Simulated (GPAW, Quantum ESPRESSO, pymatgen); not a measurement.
**How much do settings and programs move the PBE cell of MgB2?**

The experiment: a structure determination of MgB2 (J. Appl. Chem. USSR, engl. trans. 44 970 1971; from the Crystallography Open Database) gives coordinates of symmetry P6/mmm and, in the standard setting, a = 3.0850 Å, c = 3.5230 Å; the temperature isn't stated. No second independent entry passed a screen for date, conditions and known doubts. An edge of 3.085 Å at 300 K is reported in arxiv:1208.1684. The runs start from another database entry of the same phase, not among these (a = 3.0823 Å, c = 3.5146 Å). The calculations give a static lattice, without the thermal and zero-point expansion that the measured cell holds, so a cell somewhat smaller than measured can be the better one. The base settings aren't converged: a denser mesh moves the PBE edges by up to 0.17 %. Before PBE is judged against this, how far do numerical settings and the program move its result?

Main program and level: Quantum ESPRESSO 7.5; plane-wave DFT, scalar-relativistic, without spin-orbit coupling; levels PBE, program as each step says.

This is a report of a sequence of runs, with most program output left out.

## Step 1: Set-up

Symmetry: P6/mmm, No. 191, hexagonal system. The conventional cell has a = 3.082 Å, b = 3.082 Å, c = 3.515 Å, α = 90.00°, β = 90.00°, γ = 120.00°. Nearest to Mg lie 12 B at 2.50 Å. B has 3 B at 1.78 Å and 6 Mg at 2.50 Å nearest. Farther neighbours are not listed.

## Step 2: PBE, the base run (Quantum ESPRESSO, GBRV 1.5 ultrasoft)

PBE is the base level; it sets the cell against which the other runs are read. The cutoff is 544 eV.

The input, pw.in:

```
&control
  calculation = 'vc-relax'
  pseudo_dir = './'
  outdir = './tmp'
  disk_io = 'none'
  tstress = .true.
  tprnfor = .true.
  forc_conv_thr = 3.89e-04
  etot_conv_thr = 1.0e-4
  nstep = 60
/
&system
  ibrav = 0
  nat = 3
  ntyp = 2
  ecutwfc = 40
  ecutrho = 240
  occupations = 'smearing'
  smearing = 'fd'
  degauss = 0.00367
/
&electrons
  conv_thr = 1.5e-08
  mixing_beta = 0.4
  electron_maxstep = 120
/
&ions
/
&cell
  press_conv_thr = 0.15
/
ATOMIC_SPECIES
  Mg 24.305 mg_pbe_v1.4.uspp.F.UPF
  B 10.810 b_pbe_v1.4.uspp.F.UPF
CELL_PARAMETERS angstrom
  3.08230000 0.00000000 0.00000000
  -1.54115000 2.66935010 0.00000000
  0.00000000 0.00000000 3.51461000
ATOMIC_POSITIONS crystal
  Mg 0.00000000 0.00000000 0.00000000
  B 0.33333333 0.66666667 0.50000000
  B 0.66666667 0.33333333 0.50000000
K_POINTS automatic
  12 12 9 0 0 0
```

Run with:

```console
$ OMP_NUM_THREADS=1 mpirun -n 4 pw.x -nk 4 -in pw.in > pw.x.log
```

It took 17 s on 4 MPI ranks of Arm Neoverse V1, shared host; peak memory 0.27 GiB.

The steps of the relaxation:

```tsv
step	energy less that of the first step (eV)	largest force (eV/Å)	volume (Å³)
1	0.0000	0.0000	28.92
2	-0.0003	0.0000	28.83
3	-0.0003	0.0000	28.82
4	-0.0003	0.0000	28.81
5	-0.0003	0.0000	28.81
6	-0.0003	0.0000	28.81
```

```tsv
conventional cell, symmetrised	before	after	change
a (Å)	3.082	3.076	-0.2 %
b (Å)	3.082	3.076	-0.2 %
c (Å)	3.515	3.516	+0.0 %
volume (Å³/atom)	9.64	9.60	-0.4 %
```

The relaxed structure:

```
Mg B
1.0
     3.07622    0.00000    0.00000
    -1.53811    2.66408    0.00000
     0.00000    0.00000    3.51603
Mg B
1 2
Direct
  0.00000 0.00000 0.00000
  0.33333 0.66667 0.50000
  0.66667 0.33333 0.50000
```

Quantum ESPRESSO ends a cell relaxation with one calculation on a basis chosen anew, whose energy isn't comparable with those of the walk. The program keeps the symmetry of the start, so no distortion to lower symmetry was tested.

Conventional cell: a = 3.0762 Å (-0.28 %), c = 3.5160 Å (-0.20 %); volume 9.605 Å³ an atom.

PBE: volume error -0.8 %.

## Step 3: PBE, k-mesh 6×6×4

This run takes the base input with another k-mesh, to see whether the cell has converged in Brillouin-zone sampling.

Edit pw.in of step 2 so:

```diff
@@ -43,2 +43,2 @@
 K_POINTS automatic
-  12 12 9 0 0 0
+  6 6 4 0 0 0
```

Elapsed: 6.1 s, on 4 MPI ranks; peak memory 0.26 GiB.

Conventional cell: a = 3.0875 Å (+0.08 %), c = 3.4742 Å (-1.38 %); volume 9.560 Å³ an atom.

PBE, k-mesh 6×6×4: volume error -1.2 %, against -0.8 % for PBE; the edges move by 1.19 % at most.

## Step 4: PBE, cutoff 735 eV

This run takes the base input with another plane-wave cutoff, for wavefunctions and density alike. Stress converges more slowly with the basis than energy does, so cells feel a low cutoff first.

Edit pw.in of step 3 so:

```diff
@@ -15,4 +15,4 @@
   ntyp = 2
-  ecutwfc = 40
-  ecutrho = 240
+  ecutwfc = 54
+  ecutrho = 324
   occupations = 'smearing'
@@ -43,2 +43,2 @@
 K_POINTS automatic
-  6 6 4 0 0 0
+  12 12 9 0 0 0
```

Elapsed: 26 s, on 4 MPI ranks; peak memory 0.32 GiB; 1.7 min of CPU time.

Conventional cell: a = 3.0755 Å (-0.31 %), c = 3.5151 Å (-0.23 %); volume 9.598 Å³ an atom.

PBE, cutoff 735 eV: volume error -0.8 %, against -0.8 % for PBE; the edges move by 0.03 % at most.

## Step 5: PBE, cutoff 408 eV

Edit pw.in of step 4 so:

```diff
@@ -15,4 +15,4 @@
   ntyp = 2
-  ecutwfc = 54
-  ecutrho = 324
+  ecutwfc = 30
+  ecutrho = 180
   occupations = 'smearing'
```

Run time: 14 s. Hardware: 4 MPI ranks; peak memory 0.23 GiB.

Conventional cell: a = 3.0439 Å (-1.33 %), c = 3.4552 Å (-1.93 %); volume 9.241 Å³ an atom.

The last calculation, on a fresh basis, leaves -2.25 GPa. So large a residue means that the walk and the final basis disagree, and the cell can't be trusted at this setting.

PBE, cutoff 408 eV: volume error -4.5 %, against -0.8 % for PBE; the edges move by 1.73 % at most.

It is left out of the comparison.

## Step 6: PBE, k-mesh 16×16×12

Edit pw.in of step 5 so:

```diff
@@ -15,4 +15,4 @@
   ntyp = 2
-  ecutwfc = 30
-  ecutrho = 180
+  ecutwfc = 40
+  ecutrho = 240
   occupations = 'smearing'
@@ -43,2 +43,2 @@
 K_POINTS automatic
-  12 12 9 0 0 0
+  16 16 12 0 0 0
```

Wall time 35 s (4 MPI ranks); peak memory 0.28 GiB; 2.3 min of CPU time.

Conventional cell: a = 3.0745 Å (-0.34 %), c = 3.5221 Å (-0.03 %); volume 9.611 Å³ an atom.

PBE, k-mesh 16×16×12: volume error -0.7 %, against -0.8 % for PBE; the edges move by 0.17 % at most.

## Step 7: PBE (GPAW)

PBE is run once more in GPAW, as an independent check.

An ASE script drives it: GPAW 26.7.0, plane waves to 700 eV, k-mesh 12×12×9, Fermi–Dirac 0.05 eV, symmetry fixed, BFGS on atoms and cell to 0.01 eV/Å.

Run with:

```console
$ OMP_NUM_THREADS=1 mpirun -n 4 gpaw python run.py > run.log
```

Conventional cell: a = 3.0763 Å (-0.28 %), c = 3.5126 Å (-0.30 %); volume 9.596 Å³ an atom.

PBE (GPAW): volume error -0.9 %, against -0.8 % for PBE; the edges move by 0.10 % at most.

## Step 8: PBE (QE, PseudoDojo)

Quantum ESPRESSO runs PBE again with another set of potentials, PseudoDojo 0.4.1 norm-conserving, and a cutoff of 1143 eV that wasn't tested.

Edit pw.in of step 6 so:

```diff
@@ -15,4 +15,4 @@
   ntyp = 2
-  ecutwfc = 40
-  ecutrho = 240
+  ecutwfc = 84
+  ecutrho = 336
   occupations = 'smearing'
@@ -32,4 +32,4 @@
 ATOMIC_SPECIES
-  Mg 24.305 mg_pbe_v1.4.uspp.F.UPF
-  B 10.810 b_pbe_v1.4.uspp.F.UPF
+  Mg 24.305 Mg.upf
+  B 10.810 B.upf
 CELL_PARAMETERS angstrom
@@ -43,2 +43,2 @@
 K_POINTS automatic
-  16 16 12 0 0 0
+  12 12 9 0 0 0
```

Run with:

```console
$ OMP_NUM_THREADS=1 mpirun -n 4 pw.x -nk 4 -in pw.in > pw.x.log
```

Run time: 41 s. Hardware: 4 MPI ranks; peak memory 0.27 GiB; 2.7 min of CPU time.

Conventional cell: a = 3.0770 Å (-0.26 %), c = 3.5183 Å (-0.13 %); volume 9.616 Å³ an atom.

PBE (QE, PseudoDojo): volume error -0.7 %, against -0.8 % for PBE; the edges move by 0.07 % at most.

## Step 9: All runs together

```tsv
run	Δa (%)	Δc (%)	c/a	ΔV (%)	wall time
PBE	-0.28	-0.20	1.1430	-0.8	17 s
PBE, k-mesh 6×6×4	+0.08	-1.38	1.1253	-1.2	6.1 s
PBE, cutoff 735 eV	-0.31	-0.23	1.1429	-0.8	26 s
PBE, k-mesh 16×16×12	-0.34	-0.03	1.1456	-0.7	35 s
PBE (GPAW)	-0.28	-0.30	1.1418	-0.9	-
PBE (QE, PseudoDojo)	-0.26	-0.13	1.1435	-0.7	41 s
```

The measured c/a is 1.1420. Quantum ESPRESSO times are on 4 MPI ranks of Arm Neoverse V1, shared host.

## Step 10: Results

| Property | Result |
| --- | --- |
| measured volume | 9.679 Å³ an atom |
| PBE, base settings | 9.605 Å³ an atom (-0.8 %) |
| range over the runs of the table | -1.2 to -0.7 % |

Among the runs of the table, settings and programs move the PBE volume by 0.5 points at most (PBE, k-mesh 6×6×4) and single edges by 1.19 %, against a volume error of -0.8 % in the base run. A denser mesh and a higher cutoff move no edge by more than 0.18 %, so the base run isn't converged beyond that, and a plateau wasn't shown. Across programs and their potentials the volume differs by -0.1 points (PBE (GPAW)) and +0.1 points (PBE (QE, PseudoDojo)); their own cutoffs and meshes weren't tested, so this compares set-ups and not programs. Thermal and zero-point motion add to the measured volume, from a few tenths of a percent in stiff or open networks to a few percent in soft salts, soft metals and crystals of the lightest elements. A static lattice lacks it, so the fair target lies below the measured volume, by an amount that wasn't calculated. The series held 12 more runs that this account leaves out, of which 2 used unsound settings on purpose. Their results may lie outside the ranges given here.

[Logs are printed without paths, hosts, clocks, repeated set-up lines and the standing remarks that a program may print on its own settings, such as how far it seeks lower states.]

[Hosts, paths, dates, database ids (printed as entryN), source tags and the programs' standing remarks are cut or masked in the printed files.]

[Quantum ESPRESSO's closing line is left out.]
